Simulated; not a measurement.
## TaAlO4 (C2/m): the host for defect calculations

Aim: the runs on the perfect crystal TaAlO4 (C2/m) that a defect calculation needs first.

Method: plane-wave PAW DFT, PBEsol; relaxation of the host's cell and atoms; PAW set soft_1, in the first sound run; inputs show where later runs differ.

Most raw output is cut from this account.

**1. Set-up**

Symmetry: C2/m, No. 12, monoclinic system. The conventional cell has a = 12.135 Å, b = 3.779 Å, c = 6.462 Å, α = 90.00°, β = 107.71°, γ = 90.00°. Ta has 6 O at 1.81 to 2.27 Å nearest. Nearest to Al lie 6 O at 1.82 to 1.98 Å. O has 1 Al at 1.96 Å and 2 Ta at 1.96 Å nearest. O has 1 Al at 1.84 Å and 2 Ta at 1.89 to 2.27 Å nearest. Nearest to O lie 1 Ta at 1.81 Å and 1 Al at 1.82 Å. Nearest to O lie 3 Al at 1.94 to 1.98 Å and 1 Ta at 2.16 Å. Farther neighbours and most contacts between anions are not listed.

**2. Host cell relaxation**

Cell and atoms are relaxed together, until forces and stress fall under their thresholds.

cell/input.yaml reads:

```yaml
crystal:
  lattice:
    - [6.0676169, -1.8894571, 0.0]
    - [6.0676169, 1.8894571, 0.0]
    - [-1.9659412, 0.0, 6.1553239]
  atoms:
    - { symbol: Ta, position: [0.10581124, 0.10581124, 0.23350194] }
    - { symbol: Ta, position: [0.89418876, 0.89418876, 0.76649806] }
    - { symbol: Al, position: [0.20091992, 0.20091992, 0.82104541] }
    - { symbol: Al, position: [0.79908008, 0.79908008, 0.17895459] }
    - { symbol: O, position: [0.64203824, 0.64203824, 0.20247442] }
    - { symbol: O, position: [0.35796176, 0.35796176, 0.79752558] }
    - { symbol: O, position: [0.05781373, 0.05781373, 0.86483217] }
    - { symbol: O, position: [0.94218627, 0.94218627, 0.13516783] }
    - { symbol: O, position: [0.85870477, 0.85870477, 0.47329336] }
    - { symbol: O, position: [0.14129523, 0.14129523, 0.52670664] }
    - { symbol: O, position: [0.73743754, 0.73743754, 0.85809083] }
    - { symbol: O, position: [0.26256246, 0.26256246, 0.14190917] }
basis:
  ecutwfc: 420
  xc_grid: 2
hamiltonian:
  xc: pbesol
  pseudopotentials: { kind: paw, paw: { folder: soft_1 }, xc_functional: pbe }
kpoints:
  mp_grid: { grid: [8, 8, 5] }
scf:
  occupations: { method: fixed }
  max_iter: 100
relax:
  f_tol: 0.005
  max_steps: 60
  cell: {}
output:
  forces: true
  stress: true
checkpoint:
  write: "../cell.run"
  compress: false
  write_wavefunctions: false
  write_every: 100000
```

On the command line:

```sh
$ dft run input.yaml --threads 4 --pin off --max-ram 15073MiB --backend cpu --events-out ev --progress --plain --runs-dir out
```

The job ended after 53 s (4 threads of Arm Neoverse V1, shared host; peak memory 0.86 GiB).

Relaxation path:

```tsv
step	energy less that of the first step (eV)	largest force component (eV/Å)	pressure (GPa)	volume (Å³)
1	0.0000	0.2537	-0.28	141.14
2	-0.0056	0.0539	0.42	140.89
3	-0.0058	0.0200	0.11	141.15
4	-0.0057	0.0152	-0.01	141.24
5	-0.0057	0.0072	-0.01	141.24
6	-0.0057	0.0035	-0.01	141.24
7*	-0.0061	0.0035	0.00	141.24
```

Relaxation steps marked * repeat the geometry before them on a plane-wave basis chosen anew for their cell, so energy and pressure can jump there.

The run keeps the 4 symmetry operations that it works with, so distortions that break them were not tested.

```tsv
cell as run	before	after	change
a (Å)	6.355	6.363	+0.1 %
b (Å)	6.355	6.363	+0.1 %
c (Å)	6.462	6.452	-0.1 %
α (°)	106.89	106.90	+0.0 %
β (°)	106.89	106.90	+0.0 %
γ (°)	34.59	34.58	-0.0 %
volume (Å³/atom)	11.76	11.77	+0.1 %
```

The atoms that moved most (Å, as changes of fractional coordinates times the final cell):

```tsv
atom	dx	dy	dz	length
Ta2	-0.004	0.000	0.011	0.012
Ta1	0.004	0.000	-0.011	0.012
O10	0.002	0.000	-0.010	0.010
O9	-0.002	0.000	0.010	0.010
O6	0.006	0.000	0.002	0.006
O5	-0.006	0.000	-0.002	0.006
O7	-0.005	0.000	0.001	0.005
O8	0.005	0.000	-0.001	0.005
```

This step gave:

* pressure: -0.002615 GPa

The relaxation ends with a largest force component of 0.0035 eV/Å and a pressure of 0.00 GPa.

**3. Dielectric tensors of the host**

The response to a uniform electric field gives the electronic dielectric tensor.

This step: plane-wave PAW DFPT, PBEsol; dielectric tensors, Born charges and zone-centre modes of the host; PAW set soft_1.

eps/input.yaml reads:

```yaml
crystal:
  lattice:
    - [6.0759242334, -1.8910441779, 0.0020323312]
    - [6.0759242334, 1.8910441779, 0.0020323312]
    - [-1.9665711133, 0.0, 6.1454387248]
  atoms:
    - { symbol: Ta, position: [0.1058445036, 0.1058445036, 0.2317198138] }
    - { symbol: Ta, position: [0.8941554964, 0.8941554964, 0.7682801862] }
    - { symbol: Al, position: [0.200893609, 0.200893609, 0.8204205688] }
    - { symbol: Al, position: [0.799106391, 0.799106391, 0.1795794312] }
    - { symbol: O, position: [0.6415177995, 0.6415177995, 0.2022232882] }
    - { symbol: O, position: [0.3584822005, 0.3584822005, 0.7977767118] }
    - { symbol: O, position: [0.0574161671, 0.0574161671, 0.8650551063] }
    - { symbol: O, position: [0.9425838329, 0.9425838329, 0.1349448937] }
    - { symbol: O, position: [0.8588114601, 0.8588114601, 0.4749631812] }
    - { symbol: O, position: [0.1411885399, 0.1411885399, 0.5250368188] }
    - { symbol: O, position: [0.7376969024, 0.7376969024, 0.8577542893] }
    - { symbol: O, position: [0.2623030976, 0.2623030976, 0.1422457107] }
basis:
  ecutwfc: 420
hamiltonian:
  xc: pbesol
  pseudopotentials: { kind: paw, paw: { folder: soft_1 }, xc_functional: pbe }
kpoints:
  mp_grid: { grid: [7, 7, 4] }
scf:
  occupations: { method: fixed }
  max_iter: 100
phonons:
  method: dfpt
  dielectric: true
  rigid_motions: translations
```

Run time: 12 min. Hardware: 4 threads; peak memory 3.1 GiB; 48 min of CPU time.

Electronic dielectric tensor:

```
3.73 0.00 0.13
0.00 4.07 0.00
0.13 0.00 3.92
```

Static dielectric tensor:

```
10.35  0.00  1.00
 0.00 13.87  0.00
 1.00  0.00 10.21
```

The principal values of the electronic dielectric tensor are 3.66, 3.99 and 4.07. The principal values of the static dielectric tensor are 9.28, 11.28 and 13.87.

**4. Primitive cell on a dense mesh**

A dense mesh gives the host's converged energy, against which the supercell's sampling is tested.

This step: plane-wave PAW DFT, PBEsol; single point of the host's primitive cell on a dense mesh; PAW set soft_1.

dense/input.yaml, as its differences from eps/input.yaml of step 3:

```diff
@@ -20,2 +20,3 @@
   ecutwfc: 420
+  xc_grid: 2
 hamiltonian:
@@ -24,9 +25,5 @@
 kpoints:
-  mp_grid: { grid: [7, 7, 4] }
+  mp_grid: { grid: [8, 8, 5] }
 scf:
-  occupations: { method: fixed }
-  max_iter: 100
-phonons:
-  method: dfpt
-  dielectric: true
-  rigid_motions: translations
+  occupations: { method: fermi_dirac, width: 0.01 }
+  max_iter: 80
```

Elapsed: 9.9 s, on 4 threads; peak memory 0.85 GiB; 39 s of CPU time.

**5. Self-consistent run**

This step: plane-wave PAW DFT, PBEsol; single point of the defect-free supercell, a test of its k-points; PAW set soft_1.

System of this step: TaAlO4 (C2/m). Symmetry: C2/m, No. 12, monoclinic system. Conventional cell: a = 12.152 Å, b = 3.782 Å, c = 6.452 Å, α = 90.00°, β = 107.73°, γ = 90.00°. Ta has 6 O at 1.81 to 2.26 Å nearest. Nearest to Al lie 6 O at 1.82 to 1.98 Å. Nearest to O lie 2 Ta at 1.96 Å and 1 Al at 1.96 Å. Nearest to O lie 1 Al at 1.85 Å and 2 Ta at 1.89 to 2.26 Å. Nearest to O lie 1 Ta at 1.81 Å and 1 Al at 1.82 Å. Nearest to O lie 3 Al at 1.94 to 1.98 Å and 1 Ta at 2.15 Å. Farther neighbours and most contacts between anions are not listed.

pristine.sampling/input.yaml reads:

```yaml
crystal:
  lattice:
    - [0.0, -7.5641767117, 0.0]
    - [-6.0759242334, 1.8910441779, -0.0020323312]
    - [1.9665711133, 0.0, -6.1454387248]
  atoms:
    - { symbol: Ta, position: [0.4470777482, 0.7883109928, 0.7682801862] }
    - { symbol: Ta, position: [0.0529222518, 0.2116890072, 0.2317198138] }
    - { symbol: Al, position: [0.3995531955, 0.5982127821, 0.1795794312] }
    - { symbol: Al, position: [0.1004468045, 0.4017872179, 0.8204205688] }
    - { symbol: O, position: [0.1792411002, 0.716964401, 0.7977767118] }
    - { symbol: O, position: [0.3207588998, 0.283035599, 0.2022232882] }
    - { symbol: O, position: [0.4712919164, 0.8851676658, 0.1349448937] }
    - { symbol: O, position: [0.0287080836, 0.1148323342, 0.8650551063] }
    - { symbol: O, position: [0.07059427, 0.2823770797, 0.5250368188] }
    - { symbol: O, position: [0.42940573, 0.7176229203, 0.4749631812] }
    - { symbol: O, position: [0.1311515488, 0.5246061953, 0.1422457107] }
    - { symbol: O, position: [0.3688484512, 0.4753938047, 0.8577542893] }
    - { symbol: Ta, position: [0.9470777482, 0.7883109928, 0.7682801862] }
    - { symbol: Ta, position: [0.5529222518, 0.2116890072, 0.2317198138] }
    - { symbol: Al, position: [0.8995531955, 0.5982127821, 0.1795794312] }
    - { symbol: Al, position: [0.6004468045, 0.4017872179, 0.8204205688] }
    - { symbol: O, position: [0.6792411003, 0.716964401, 0.7977767118] }
    - { symbol: O, position: [0.8207588997, 0.283035599, 0.2022232882] }
    - { symbol: O, position: [0.9712919164, 0.8851676658, 0.1349448937] }
    - { symbol: O, position: [0.5287080836, 0.1148323342, 0.8650551063] }
    - { symbol: O, position: [0.57059427, 0.2823770797, 0.5250368188] }
    - { symbol: O, position: [0.92940573, 0.7176229203, 0.4749631812] }
    - { symbol: O, position: [0.6311515488, 0.5246061953, 0.1422457107] }
    - { symbol: O, position: [0.8688484512, 0.4753938047, 0.8577542893] }
basis:
  ecutwfc: 420
  xc_grid: 2
hamiltonian:
  xc: pbesol
  pseudopotentials: { kind: paw, paw: { folder: soft_1 }, xc_functional: pbe }
kpoints:
  mp_grid: { grid: [1, 1, 1], shift: [0.25, 0.25, 0.25] }
scf:
  occupations: { method: fermi_dirac, width: 0.01 }
  max_iter: 80
```

The job ended after 1.1 s (4 threads; peak memory 0.52 GiB).

Numbers from this step:

```yaml
energy_over_dense_mesh: -0.003950 eV/atom
```

**6. Defect free supercell relaxed from its symmetric sites**

This cell, the one that will hold the defects, is built from the relaxed host. Its coarser k-points can move the atoms a little, so it is relaxed from the symmetric sites, as the reference for the test of stability.

This step: plane-wave PAW DFT, PBEsol; relaxation of the defect-free supercell from its symmetric sites; PAW set soft_1.

pristine.symmetric/input.yaml, as its differences from pristine.sampling/input.yaml of step 5:

```diff
@@ -41 +41,12 @@
   max_iter: 80
+output:
+  forces: true
+relax:
+  f_tol: 0.01
+  max_steps: 60
+  escape_saddle: false
+checkpoint:
+  write: "../pristine.symmetric.run"
+  compress: false
+  write_wavefunctions: false
+  write_every: 100000
```

The job ended after 4.8 s (4 threads; peak memory 0.54 GiB; 17 s of CPU time).

Step by step:

```tsv
step	energy less that of the first step (eV)	largest force component (eV/Å)
1	0.0000	0.1031
2	-0.0047	0.0504
3	-0.0061	0.0425
4	-0.0065	0.0131
5	-0.0062	0.0179
6	-0.0066	0.0039
```

Relaxation step 5 was tried and not accepted.

Forces are held to the 4 operations that the run works with; a distortion that breaks them can't arise in this run.

The atoms that moved most (Å):

```tsv
atom	dx	dy	dz	length
O7	0.002	-0.020	-0.003	0.020
O19	0.002	-0.020	-0.003	0.020
O20	-0.002	0.020	0.003	0.020
O8	-0.002	0.020	0.003	0.020
O17	-0.007	0.007	-0.011	0.015
O6	0.007	-0.007	0.011	0.015
O5	-0.007	0.007	-0.011	0.015
O18	0.007	-0.007	0.011	0.015
```

The relaxed structure:

```xyz
24
Lattice="0.0000 -7.5642 0.0000 -6.0759 1.8910 -0.0020 1.9666 0.0000 -6.1454" Properties=species:S:1:pos:R:3 pbc="T T T"
Ta   -3.2756   -1.8824   -4.7259
Ta   -0.8338   -0.0086   -1.4216
Al   -3.2834   -1.8959   -1.1072
Al   -0.8260    0.0049   -5.0403
O    -2.7940    0.0075   -4.9155
O    -1.3153   -1.8985   -1.2319
O    -5.1111   -1.9110   -0.8341
O     1.0018    0.0199   -5.3134
O    -0.6906   -0.0003   -3.2253
O    -3.4188   -1.8907   -2.9221
O    -2.9106   -0.0043   -0.8791
O    -1.1987   -1.8868   -5.2684
Ta   -3.2756   -5.6645   -4.7259
Ta   -0.8338   -3.7907   -1.4216
Al   -3.2834   -5.6780   -1.1072
Al   -0.8260   -3.7772   -5.0403
O    -2.7940   -3.7746   -4.9155
O    -1.3153   -5.6806   -1.2319
O    -5.1111   -5.6931   -0.8341
O     1.0018   -3.7622   -5.3134
O    -0.6906   -3.7824   -3.2253
O    -3.4188   -5.6728   -2.9221
O    -2.9106   -3.7864   -0.8791
O    -1.1987   -5.6689   -5.2684
```

The relaxation ends 0.3 meV an atom lower, with a largest force component of 0.0039 eV/Å.

**7. Defect free supercell relaxed from displaced atoms**

This step: plane-wave PAW DFT, PBEsol; relaxation of the defect-free supercell from random displacements, a test of the host's stability; PAW set soft_1.

pristine.rattled/input.yaml, as its differences from pristine.symmetric/input.yaml of step 6:

```diff
@@ -45,6 +45,6 @@
   f_tol: 0.01
-  max_steps: 60
-  escape_saddle: false
+  max_steps: 120
+  random_displacement: { amplitude: 0.08, seed: 9998 }
 checkpoint:
-  write: "../pristine.symmetric.run"
+  write: "../pristine.rattled.run"
   compress: false
```

Wall time 13 s (4 threads); peak memory 0.52 GiB; 48 s of CPU time.

Step by step:

```tsv
step	energy less that of the first step (eV)	largest force component (eV/Å)
1	0.0000	3.9164
2	-1.1455	1.2934
3	-0.9884	1.0459
4	-1.3885	0.1506
5	-1.3722	0.2785
6	-1.3928	0.0463
7	-1.3918	0.1415
8	-1.3946	0.0327
9	-1.3946	0.0305
10	-1.3946	0.0054
11	-1.3946	0.0054
```

Relaxation steps 3, 5, 7 were tried and not accepted.

The atoms that moved most (Å, from the sites as typed, ahead of the random displacement, the mean shift of all atoms taken out):

```tsv
atom	dx	dy	dz	length
O19	0.002	-0.021	-0.003	0.021
O8	-0.002	0.021	0.003	0.021
O20	-0.002	0.021	0.003	0.021
O7	0.002	-0.021	-0.003	0.021
O17	-0.007	0.008	-0.011	0.015
O18	0.007	-0.008	0.011	0.015
O5	-0.007	0.008	-0.011	0.015
O6	0.007	-0.008	0.011	0.015
```

Final coordinates:

```xyz
24
Lattice="0.0000 -7.5642 0.0000 -6.0759 1.8910 -0.0020 1.9666 0.0000 -6.1454" Properties=species:S:1:pos:R:3 pbc="T T T"
Ta   -3.2718   -1.8740   -4.7245
Ta   -0.8306   -0.0013   -1.4197
Al   -3.2798   -1.8882   -1.1056
Al   -0.8226    0.0129   -5.0386
O    -2.7905    0.0158   -4.9137
O    -1.3120   -1.8911   -1.2305
O    -5.1077   -1.9037   -0.8324
O     1.0052    0.0284   -5.3119
O    -0.6872    0.0074   -3.2236
O    -3.4152   -1.8827   -2.9206
O    -2.9070    0.0035   -0.8775
O    -1.1955   -1.8788   -5.2668
Ta   -3.2720   -5.6561   -4.7244
Ta   -0.8305   -3.7834   -1.4198
Al   -3.2799   -5.6703   -1.1056
Al   -0.8226   -3.7691   -5.0386
O    -2.7905   -3.7663   -4.9138
O    -1.3120   -5.6731   -1.2304
O    -5.1077   -5.6858   -0.8323
O     1.0053   -3.7537   -5.3119
O    -0.6872   -3.7749   -3.2236
O    -3.4152   -5.6646   -2.9205
O    -2.9070   -3.7785   -0.8774
O    -1.1954   -5.6609   -5.2668
```

The relaxation ends 58 meV an atom lower than the displaced start, with a largest force component of 0.0054 eV/Å.

**8. Summary of results**

| Item | Value |
| --- | --- |
| primitive cell vectors, lengths | 6.363, 6.363, 6.452 Å |
| electronic dielectric constant | principal values (3.66, 3.99, 4.07) |
| static dielectric constant | principal values (9.28, 11.28, 13.87) |
| gap on the k-mesh of the response run (PBEsol) | 4.14 eV |
| supercell relaxed in its symmetry less the displaced and relaxed one | 0.000 eV |
| energy an atom at one point at (¼, ¼, ¼) less that on the dense mesh | -0.004 eV |

What this shows: Step 6: First to last step the energy falls by 0.007 eV; the largest move, 0.020 Å, is that of O7 and 3 other atoms alike. Step 7: The energy fell by 1.395 eV from the randomly displaced start; against the sites as typed, O19 ends farthest off, by 0.02 Å, once the mean shift is taken out. The displaced cell ends within 0.01 eV of the symmetric one relaxed in its symmetry, so no lower structure shows in this supercell. The k-mesh can miss the band edges, so this gap is an upper bound at this level. All at zero temperature.

[Logs are printed without paths, hosts, clocks, repeated set-up lines and the standing remarks that a program may print on its own settings, such as how far it seeks lower states.]

[Hosts, paths, dates, database ids (printed as entryN), source tags and the programs' standing remarks are cut or masked in the printed files.]

[Runs of the host that timed out are not shown.]

[For some hosts the program warned that the k-mesh of the response run may be too coarse for force constants and the static dielectric constant; such warnings are not always shown.]
